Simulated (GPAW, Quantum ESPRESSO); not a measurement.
# SrMoO3 (Pm-3m): the O K absorption edge, part 2 of 4

Aim: the O K edge of SrMoO3 (Pm-3m) by two routes, a Lanczos recursion (XSpectra) and a sum over empty bands (GPAW), to see which features are robust.

Quantum ESPRESSO 7.5 and GPAW 26.7.0; core-hole supercells, plane-wave PAW LDA.

So far. Step 2 (Ground state of the crystal (Quantum ESPRESSO)): The mesh shows no gap, so the system is treated as a metal and the core electron is put at the Fermi level (neutral cell). Step 3 (Spectrum without a core hole, O atom 3 (Quantum …): Main maxima below 24 eV (height): 0.7 eV (1.58), 5.5 eV (2.28), 8.3 eV (0.79), 9.8 eV (0.97), 11.4 eV (1.60) and 17.6 eV (1.07).

**6. The atom with a core hole (Quantum ESPRESSO)**

Level of this step: all-electron atom with a core hole and its PAW potential, LDA, scalar-relativistic (Quantum ESPRESSO).

The frozen core must hold the hole, so the absorber gets a data set of its own.

O.lda-n-kjpaw-1sch.ld1.in

```
&input
   title='O', zed=8., rel=1, iswitch=3, dft='PZ',
   config='1s1 2s2 2p5'
/
&inputp
   file_pseudopw='O.lda-n-kjpaw-1sch.UPF', author='',
   lpaw=.true.,
   pseudotype=3,
   lloc=-1,
   rcloc=1.1,
   which_augfun='PSQ',
   rmatch_augfun_nc=.true.,
   nlcc=.true.,
   new_core_ps=.true.,
   rcore=0.7,
   tm=.true.,
   zval=7,
   lgipaw_reconstruction=.true., use_paw_as_gipaw=.true.
/
4
2S  1  0  2.00  0.00  1.00  1.30  0.0
2S  1  0  0.00  1.00  1.00  1.30  0.0
2P  2  1  5.00  0.00  0.90  1.35  0.0
2P  2  1  0.00  0.05  0.90  1.35  0.0
```

Command:

```console
$ ld1.x < O.lda-n-kjpaw-1sch.ld1.in > O.lda-n-kjpaw-1sch.ld1.out
```

The program printed:

```text
     [... banner and references ...]
PAW data will be used for GIPAW calculation
     --------------------------- All-electron run ----------------------------

     O
     scalar relativistic calculation

     atomic number is  8.00
     dft =PZ   lsd =0 sic =0 latt =0  beta=0.20 tr2=1.0E-14
     Exchange-correlation= PZ
                           (   1   1   0   0   0   0   0)
     mesh =1095 r(mesh) =  99.04343 a.u. xmin = -7.00 dx = 0.01250
     1 Ry =  13.60569312 eV, c = 137.03599908

     n l     nl                  e(Ry)          e(Ha)          e(eV)
     1 0     1S 1( 1.00)       -41.9355       -20.9678      -570.5619
     2 0     2S 1( 2.00)        -1.9275        -0.9637       -26.2246
     2 1     2P 1( 5.00)        -0.8665        -0.4332       -11.7888

     final scf error:  4.0E-15 reached in  24 iterations

     Etot =    -110.050736 Ry,     -55.025368 Ha,   -1497.316544 eV

     Ekin =     109.503055 Ry,      54.751527 Ha,    1489.864957 eV
     Encl =    -270.735536 Ry,    -135.367768 Ha,   -3683.544616 eV
     Eh   =      63.959833 Ry,      31.979916 Ha,     870.217855 eV
     Exc  =     -12.778088 Ry,      -6.389044 Ha,    -173.854739 eV

     normalization and overlap integrals

     s(1S/1S) =  1.000000  <r> =   0.1934  <r2> =    0.0503  r(max) =   0.1266
     s(1S/2S) = -0.000240
     s(2S/2S) =  1.000000  <r> =   1.0741  <r2> =    1.4086  r(max) =   0.8151
     s(2P/2P) =  1.000000  <r> =   1.0981  <r2> =    1.6070  r(max) =   0.7104

     ------------------------ End of All-electron run ------------------------

     --------------------- Generating PAW atomic setup --------------------

      Generating local potential from pseudized AE potential:
      Matching radius rcloc =   1.1000

[...]
(   1   1   0   0   0   0   0)
     mesh =1095 r(mesh) =  99.04343 a.u. xmin = -7.00 dx = 0.01250
     1 Ry =  13.60569312 eV, c = 137.03599908

     n l     nl                  e(Ry)          e(Ha)          e(eV)
[...]
final scf error:  4.0E-15 reached in  24 iterations

     Etot =    -110.050736 Ry,     -55.025368 Ha,   -1497.316544 eV

     Ekin =     109.503055 Ry,      54.751527 Ha,    1489.864957 eV
     Encl =    -270.735536 Ry,    -135.367768 Ha,   -3683.544616 eV
     Eh   =      63.959833 Ry,      31.979916 Ha,     870.217855 eV
     Exc  =     -12.778088 Ry,      -6.389044 Ha,    -173.854739 eV

     normalization and overlap integrals

     s(1S/1S) =  1.000000  <r> =   0.1934  <r2> =    0.0503  r(max) =   0.1266
     s(1S/2S) = -0.000240
     s(2S/2S) =  1.000000  <r> =   1.0741  <r2> =    1.4086  r(max) =   0.8151
     s(2P/2P) =  1.000000  <r> =   1.0981  <r2> =    1.6070  r(max) =   0.7104

     ------------------------ End of All-electron run ------------------------

     ---------------------- Testing the pseudopotential ----------------------

     O
     scalar relativistic calculation

     atomic number is  8.00   valence charge is  7.00
     dft = SLA  PZ   NOGX NOGC   lsd =0 sic =0 latt =0  beta=0.20 tr2=1.0E-14
     mesh =1095 r(mesh) =  99.04343 xmin = -7.00 dx = 0.01250

     n l     nl             e AE (Ry)        e PS (Ry)    De AE-PS (Ry)
     1 0     2S   1( 2.00)       -1.92747       -1.92748        0.00000
     2 1     2P   1( 5.00)       -0.86646       -0.86647        0.00001

     eps = 5.7E-18  iter =  4

     Etot =    -110.050736 Ry,     -55.025368 Ha,   -1497.316544 eV
     Etotps =   -50.907907 Ry,     -25.453954 Ha,    -692.637362 eV

     Ekin =      48.297585 Ry,      24.148792 Ha,     657.122117 eV
     Encl =    -128.150435 Ry,     -64.075217 Ha,   -1743.575486 eV
     Ehrt =      41.723026 Ry,      20.861513 Ha,     567.670689 eV
     Ecxc =     -12.778083 Ry,      -6.389042 Ha,    -173.854681 eV
     (Ecc =      -0.066544 Ry,      -0.033272 Ha,      -0.905381 eV)

     ---------------------- End of pseudopotential test ----------------------
```

Run time: 0.62 s. Hardware: 1 MPI rank of Arm Neoverse V2, shared host; peak memory 0.12 GiB.

Removing the core electron and adding it to the valence shell costs the free atom 530.6 eV.

**7. Supercell with XCH, O atom 3 (Quantum ESPRESSO)**

The holes are 5.8 Å apart. The excited electron is kept in the cell, where it fills the lowest empty states and screens the hole.

scf.in

```
&control
   calculation='scf', prefix='x', pseudo_dir='../pp', outdir='tmp', tprnfor=.true.
/
&system
   ibrav=0, nat=10, ntyp=4, nbnd=53
   ecutwfc=50, ecutrho=360
   occupations='smearing', smearing='mv', degauss=0.015
/
&electrons
   conv_thr=1.0e-07, electron_maxstep=120
   mixing_beta=0.5
/
ATOMIC_SPECIES
Mo 1.0 Mo.lda-spn-kjpaw.UPF
Sr 1.0 Sr.lda-spn-kjpaw.UPF
O0 1.0 O.lda-n-kjpaw-1sch.UPF
O 1.0 O.lda-n-kjpaw.UPF
CELL_PARAMETERS angstrom
  4.08057900 0.00000000 4.08057900
  0.00000000 4.08057900 4.08057900
  0.00000000 -4.08057900 4.08057900
ATOMIC_POSITIONS crystal
Mo   0.00000000 0.00000000 0.00000000
Mo   0.00000000 0.50000000 0.50000000
Sr   0.50000000 0.25000000 0.75000000
Sr   0.50000000 0.75000000 0.25000000
O0   0.00000000 0.25000000 0.25000000
O    0.00000000 0.75000000 0.75000000
O    0.00000000 0.25000000 0.75000000
O    0.00000000 0.75000000 0.25000000
O    0.50000000 0.75000000 0.75000000
O    0.50000000 0.25000000 0.25000000
K_POINTS automatic
6 6 6 0 0 0
```

Command:

```console
$ OMP_NUM_THREADS=1 mpirun --oversubscribe --bind-to none -np 4 pw.x -nk 4 -in scf.in > scf.out
```

The program printed:

```text
     [... banner and references ...]
[banner, memory and clock lines left out]
using ibrav=0 with symmetry is DISCOURAGED, use correct ibrav instead

     G-vector sticks info

     bravais-lattice index     =            0
     lattice parameter (alat)  =      10.9053  a.u.
     unit-cell volume          =     917.0478 (a.u.)^3
     number of atoms/cell      =           10
     number of atomic types    =            4
     number of electrons       =        85.00
     number of Kohn-Sham states=           53
     kinetic-energy cutoff     =      50.0000  Ry
     charge density cutoff     =     360.0000  Ry
     scf convergence threshold =      1.0E-07
     mixing beta               =       0.5000
     number of iterations used =            8  plain     mixing
     Exchange-correlation= SLA  PZ   NOGX NOGC
                           (   1   1   0   0   0   0   0)

     celldm(1)=  10.905251  celldm(2)=   0.000000  celldm(3)=   0.000000
     celldm(4)=   0.000000  celldm(5)=   0.000000  celldm(6)=   0.000000

     crystal axes: (cart. coord. in units of alat)
               a(1) = (   0.707107   0.000000   0.707107 )
               a(2) = (   0.000000   0.707107   0.707107 )
               a(3) = (   0.000000  -0.707107   0.707107 )

     reciprocal axes: (cart. coord. in units 2 pi/alat)
               b(1) = (  1.414214  0.000000 -0.000000 )
               b(2) = ( -0.707107  0.707107  0.707107 )
               b(3) = ( -0.707107 -0.707107  0.707107 )

     PseudoPot. #1 for Mo:     Pseudo is Projector augmented-wave + core cor, Zval = 14.0

     PseudoPot. #2 for Sr:     Pseudo is Projector augmented-wave + core cor, Zval = 10.0

[...]
ethr =  2.79E-10,  avg # of iterations =  5.2

     End of self-consistent calculation

          k = 0.0000 0.0000 0.0000 (  5577 PWs)   bands (ev):

   -49.7175 -49.7151 -24.0070 -23.9817 -23.9817 -23.9349 -23.9281 -23.9281
   -23.7269 -23.6937 -11.0141  -7.2534  -6.7632  -6.2467  -6.2067  -6.2067
    -5.9480  -5.9480  -5.8451  -5.7059  -5.7059  -5.6735   1.9967   3.3223
     3.3223   4.6860   4.7726   5.5451   6.3209   6.3209   6.3546   7.2917
     7.2917   8.1242   8.1976   8.5758   8.5758   9.1740   9.1740   9.2748
    10.8004  10.8004  10.8316  13.5053  13.9570  13.9570  14.0586  14.1016
    14.1830  14.2674  14.3841  15.4128  15.5712

     [... bands of 29 further k-points ...]

     the Fermi energy is    12.6217 ev

!    total energy              =   -1472.30182448 Ry
     total all-electron energy =    -29742.321624 Ry
     estimated scf accuracy    <       0.00000002 Ry
     smearing contrib. (-TS)   =      -0.00195143 Ry
     internal energy E=F+TS    =   -1472.29987305 Ry

     The total energy is F=E-TS. E is the sum of the following terms:
     one-electron contribution =    -170.49262823 Ry
     hartree contribution      =     137.24589225 Ry
     xc contribution           =    -121.13574298 Ry
     ewald contribution        =    -463.48855014 Ry
     one-center paw contrib.   =    -854.42884395 Ry

     convergence has been achieved in  13 iterations

     Forces acting on atoms (cartesian axes, Ry/au):

     atom    1 type  1   force =    -0.00000000    0.00000000   -0.13599714
     atom    2 type  1   force =     0.00000000    0.00000000    0.13599714
     atom    3 type  2   force =     0.00000000    0.00000000    0.00000000
[...]
atom    9 type  4   force =    -0.00000000   -0.00000000   -0.00000000
     atom   10 type  4   force =    -0.00000000   -0.00000000    0.00000000

     Total force =     0.192329     Total SCF correction =     0.000149

     XML data file, charge density, pseudopotentials, collected wavefunctions
```

Run time: 89 s. Hardware: 4 MPI ranks; peak memory 0.25 GiB; 5.9 min of CPU time.

Energy with the hole: -404664.901 eV, cores included.

**8. Spectrum with XCH, O atom 3 (Quantum ESPRESSO)**

The Lanczos recursion gives the spectrum without computing empty bands; each polarisation needs a run of its own on the full k mesh. xe0 is set between filled and empty states, and states below it are cut, here at the Fermi level, which holds the excited electron. The file of filecore holds the core orbital, taken from the hole-free data set.

xspectra.in

```
&input_xspectra
   calculation='xanes_dipole', edge='K'
   prefix='x', outdir='tmp', xiabs=3, xe0=12.6217
   xonly_plot=.false., x_save_file='xanes.sav'
   xniter=3000, xcheck_conv=20, xerror=0.005
   xcoordcrys=.false., xepsilon(1)=1, xepsilon(2)=0, xepsilon(3)=0
/
&plot
   xnepoint=413, xemin=-10, xemax=45, terminator=.true., cut_occ_states=.true.
   xgamma=0.4
/
&pseudos
   filecore='../O.wfc'
/
&cut_occ
   cut_desmooth=0.1, cut_stepl=0.05, cut_stepu=0.05, cut_ierror=1e-5
/
7 7 7 0 0 0
```

xspectra_1.in, as its differences from xspectra.in of step 8:

```diff
@@ -5,3 +5,3 @@
    xniter=3000, xcheck_conv=20, xerror=0.005
-   xcoordcrys=.false., xepsilon(1)=1, xepsilon(2)=0, xepsilon(3)=0
+   xcoordcrys=.false., xepsilon(1)=0, xepsilon(2)=0, xepsilon(3)=1
 /
```

Command:

```console
$ OMP_NUM_THREADS=1 mpirun --oversubscribe --bind-to none -np 4 xspectra.x -nk 4 -in xspectra.in > xspectra.out
```

The program printed:

```text
     [... banner and references ...]
Reading input_file

     calculation: xanes_dipole

     xepsilon  [cartesian coordinates]:   1.000000   0.000000   0.000000

     xonly_plot: FALSE
        => complete calculation: Lanczos + spectrum plot

     filecore (core-wavefunction file): ../O.wfc

     main plot parameters:
        cut_occ_states: TRUE
        gamma_mode:  constant
        -> using xgamma [eV]:  0.40
        xemin [eV]: -10.00
        xemax [eV]:  45.00
        xnepoint:  413
        xe0 [eV]:  12.621700 (energy zero read in input file)

     WARNING: variable ef_r is obsolete

                      Reading SCF save directory: x.save

     tmp/x.save/

     Exchange-correlation= PZ
                           (   1   1   0   0   0   0   0)

     G-vector sticks info

                           Getting the Fermi energy

     From SCF save directory:
        ehomo [eV]:   12.9630 (highest occupied level)
        elumo [eV]:   13.0018 (lowest occupied level)
        ef    [eV]:   12.9630

     -> ef (in eV) will be written in x_save_file

                           Energy zero of the spectrum

     -> ef will NOT be used as energy zero of the spectrum
       (because xe0 read in input file)

     G-vector sticks info

     bravais-lattice index     =            0
     lattice parameter (alat)  =      10.9053  a.u.
     unit-cell volume          =     917.0478 (a.u.)^3
     number of atoms/cell      =           10
     number of atomic types    =            4
     number of electrons       =        85.00
     number of Kohn-Sham states=           53
     kinetic-energy cutoff     =      50.0000  Ry
     charge density cutoff     =     360.0000  Ry
     Exchange-correlation= PZ
                           (   1   1   0   0   0   0   0)

     celldm(1)=  10.905251  celldm(2)=   0.000000  celldm(3)=   0.000000
     celldm(4)=   0.000000  celldm(5)=   0.000000  celldm(6)=   0.000000

     crystal axes: (cart. coord. in units of alat)
               a(1) = (   0.707107   0.000000   0.707107 )
               a(2) = (   0.000000   0.707107   0.707107 )
               a(3) = (   0.000000  -0.707107   0.707107 )

     reciprocal axes: (cart. coord. in units 2 pi/alat)
               b(1) = (  1.414214  0.000000 -0.000000 )
               b(2) = ( -0.707107  0.707107  0.707107 )
               b(3) = ( -0.707107 -0.707107  0.707107 )

     PseudoPot. #1 for Mo:     Pseudo is Projector augmented-wave + core cor, Zval = 14.0

     PseudoPot. #2 for Sr:     Pseudo is Projector augmented-wave + core cor, Zval = 10.0

     ../pp/O.lda-n-kjpaw-1sch.UPF
     Pseudo is Projector augmented-wave + core cor, Zval =  7.0
     Shape of augmentation charge: PSQ
     Using radial grid of 1095 points,  4 beta functions with:
                l(1) =   0
                l(2) =   0
                l(3) =   1
                l(4) =   1
     Q(r) pseudized with 0 coefficients

     ../pp/O.lda-n-kjpaw.UPF
     Pseudo is Projector augmented-wave + core cor, Zval =  6.0
     Shape of augmentation charge: PSQ
     Using radial grid of 1095 points,  4 beta functions with:
                l(1) =   0
                l(2) =   0
                l(3) =   1
                l(4) =   1
     Q(r) pseudized with 0 coefficients

     atomic species   valence    mass     pseudopotential
     Mo               14.00     1.00000     Mo( 1.00)
     Sr               10.00     1.00000     Sr( 1.00)
     O0                7.00     1.00000     O ( 1.00)
     O                 6.00     1.00000     O ( 1.00)

     16 Sym. Ops., with inversion, found

   Cartesian axes

     site n.     atom                  positions (alat units)
         1        Mo     tau(   1) = (   0.0000000   0.0000000   0.0000000  )
         2        Mo     tau(   2) = (   0.0000000   0.0000000   0.7071068  )
         3        Sr     tau(   3) = (   0.3535534  -0.3535534   1.0606602  )
         4        Sr     tau(   4) = (   0.3535534   0.3535534   1.0606602  )
         5        O0     tau(   5) = (   0.0000000   0.0000000   0.3535534  )
         6        O      tau(   6) = (   0.0000000   0.0000000   1.0606602  )
         7        O      tau(   7) = (   0.0000000  -0.3535534   0.7071068  )
         8        O      tau(   8) = (   0.0000000   0.3535534   0.7071068  )
         9        O      tau(   9) = (   0.3535534   0.0000000   1.4142136  )
        10        O      tau(  10) = (   0.3535534   0.0000000   0.7071068  )

     number of k points=   343  Marzari-Vanderbilt smearing, width (Ry)=  0.0150

     Number of k-points >= 100: set verbosity='high' to print them.

     Dense  grid:   105683 G-vectors     FFT dimensions: (  72,  72,  72)

     Smooth grid:    43895 G-vectors     FFT dimensions: (  50,  50,  50)

     The potential is recalculated from file :
     tmp/x.save/charge-density

     Starting wfcs are   60 atomic wfcs
     Checking if some PAW data can be deallocated...

               Reading core wavefunction file for the absorbing atom

     ../O.wfc successfully read

                              Attributing the PAW radii
                     for the absorbing atom [units: Bohr radius]

        PAW proj 1: r_paw(l= 0)= 1.95  (1.5*r_cut)
        PAW proj 2: r_paw(l= 0)= 1.95  (1.5*r_cut)
        PAW proj 3: r_paw(l= 1)= 2.03  (1.5*r_cut)
        PAW proj 4: r_paw(l= 1)= 2.03  (1.5*r_cut)

        NB: The calculation will not necessary use all these r_paw values.
            - For a edge in the electric-dipole approximation,
              only the r_paw(l=1) values are used.
            - For a K edge in the electric-quadrupole approximation,
              only the r_paw(l=2) values are used.

            - For a L2 or L3 edge in the electric-quadrupole approximation,

              all projectors (s, p and d) are used.

                          Starting XANES calculation
                     in the electric dipole approximation

     Method of calculation based on the Lanczos recursion algorithm
        - STEP 1: Construction of a kpoint-dependent Lanczos basis,
          in which the Hamiltonian is tridiagonal (each 'iter'
          corresponds to the calculation of one more Lanczos vector)
        - STEP 2: Calculation of the cross-section as a continued fraction
          averaged over the k-points.

     ... Begin STEP 1 ...

        Radial transition matrix element(s) used in the calculation of the
        initial vector of the Lanczos basis (|tilde{phi}_abs> normalized)
        | For PAW proj. (l=1) #1: radial matrix element =   0.161351071
        | For PAW proj. (l=1) #2: radial matrix element =   0.207521030

NB: the    86 k-point are not all listed below because npool=  4
        |-------------------------------------------------------------
        ! k-point #     1:  ( 0.0000,  0.0000,  0.0000),  0.0058,   1
        |-------------------------------------------------------------
 okvan= T
        |   Norm of the initial Lanczos vector: 0.11111356E+00
        |   Estimated error at iter     20:   1.00562529
        |   Estimated error at iter     40:   0.35572416
        |   Estimated error at iter     60:   0.20256338
        |   Estimated error at iter     80:   0.21198359
        |   Estimated error at iter    100:   0.04723045
[...]
!   => CONVERGED at iter    160 with error=  0.00156009
        |-------------------------------------------------------------
        ! k-point #     2:  (-0.1010, -0.1010,  0.1010),  0.0058,   1
        |-------------------------------------------------------------
 okvan= T
        |   Norm of the initial Lanczos vector: 0.11107000E+00
[...]
!   => CONVERGED at iter    300 with error=  0.00497912
        |-------------------------------------------------------------
     [... 83 further k-points ...]
        ! k-point #    86:  (-0.4041,  0.4041,  0.6061),  0.0058,   1
        |-------------------------------------------------------------
 okvan= T
        |   Norm of the initial Lanczos vector: 0.11106035E+00
[...]
|   Estimated error at iter    280:   0.01420560
        |   Estimated error at iter    300:   0.01017740
        |   Estimated error at iter    320:   0.01336572
        !   => CONVERGED at iter    340 with error=  0.00413475

     Results of STEP 1 successfully written in x_save_file
     x_save_file name:
     ->  xanes.sav
     x_save_file version:  2

     ... End STEP 1 ...

     ... Begin STEP 2 ...

     The spectrum is calculated using the following parameters:
        xe0 [eV]:   12.6217
        the occupied states are elimintate from the spectrum
        xemin [eV]: -10.00
        xemax [eV]:  45.00
        xnepoint:  413
        constant broadening parameter [eV]:    0.400
        Core level energy [eV]:  -543.1
         (from electron binding energy of neutral atoms in X-ray data booklet)

     Cross-section successfully written in xanes.dat

     ... End STEP 2 ...

                                END JOB XSpectra
```

Run time: 6.5 min. Hardware: 4 MPI ranks; peak memory 0.18 GiB.

The O K spectrum, O atom 3, excited-electron core hole (neutral cell) (energy from the energy zero of the input (xe0, at the border of filled and empty states); intensity scaled to a mean of 1 over the first 20 eV; the points at xe0, where the cut of filled states can leave a spike, are interpolated):

| E (eV) | intensity |
| --- | --- |
| -2.0 | 0.08 |
| -1.5 | 0.11 |
| -1.0 | 0.17 |
| -0.5 | 0.33 |
| 0.0 | 0.72 |
| 0.5 | 0.90 |
| 1.0 | 0.72 |
| 1.5 | 0.63 |
| 2.0 | 0.89 |
| 2.5 | 1.27 |
| 3.0 | 1.87 |
| 3.5 | 2.20 |
| 4.0 | 2.07 |
| 4.5 | 1.98 |
| 5.0 | 1.65 |
| 5.5 | 1.23 |
| 6.0 | 0.86 |
| 6.5 | 0.65 |
| 7.0 | 0.62 |
| 7.5 | 0.82 |
| 8.0 | 0.92 |
| 8.5 | 1.01 |
| 9.0 | 1.07 |
| 9.5 | 1.21 |
| 10.0 | 1.34 |
| 10.5 | 1.50 |
| 11.0 | 1.24 |
| 11.5 | 1.03 |
| 12.0 | 0.82 |
| 12.5 | 0.63 |
| 13.0 | 0.48 |
| 13.5 | 0.41 |
| 14.0 | 0.42 |
| 14.5 | 0.48 |
| 15.0 | 0.66 |
| 15.5 | 0.87 |
| 16.0 | 0.89 |
| 16.5 | 1.04 |
| 17.0 | 1.14 |
| 17.5 | 0.97 |
| 18.0 | 0.86 |
| 18.5 | 0.80 |
| 19.0 | 0.66 |
| 19.5 | 0.54 |
| 20.0 | 0.47 |
| 20.5 | 0.44 |
| 21.0 | 0.42 |
| 21.5 | 0.39 |
| 22.0 | 0.37 |
| 22.5 | 0.38 |
| 23.0 | 0.44 |
| 23.5 | 0.49 |
| 24.0 | 0.59 |
| 24.5 | 0.65 |
| 25.0 | 0.69 |
| 25.5 | 0.69 |
| 26.0 | 0.75 |
| 26.5 | 0.85 |
| 27.0 | 0.93 |
| 27.5 | 0.98 |
| 28.0 | 0.97 |
| 28.5 | 0.98 |
| 29.0 | 1.07 |
| 29.5 | 1.17 |
| 30.0 | 1.13 |
| 30.5 | 1.14 |
| 31.0 | 1.24 |
| 31.5 | 1.08 |
| 32.0 | 0.83 |

Main maxima below 24 eV (height): 0.3 eV (0.95), 3.6 eV (2.21), 10.4 eV (1.52) and 16.8 eV (1.15). 

The total-energy difference is 534.57 eV. One term is added: -8.83 eV, since the hole is spin-paired here and a spin-polarised one costs that much less in the free atom (computed apart). The photon energy is then 525.74 eV. The functional leaves an error in such absolute values: in the free atom LDA prices this hole 4.1 eV below PBE (computed apart), and PBE is itself good to a few eV.

(Part 2 of 4 ends here.)

[Banner, clock and machine lines of the logs are left out without a mark of their own.]

[Logs are printed without paths, hosts, clocks, repeated set-up lines and the standing remarks that a program may print on its own settings, such as how far it seeks lower states.]

[Hosts, paths, dates, database ids (printed as entryN), source tags and the programs' standing remarks are cut or masked in the printed files.]

[Lists of maxima count a maximum above −3 eV only where it reaches 4 % of the highest in the window and stands out from its surroundings by 2 % of it (1.5 % where it reaches 55 %); shoulders and weaker maxima are passed over, and of the rest the first, up to two pre-edge ones and the few strongest are named.]
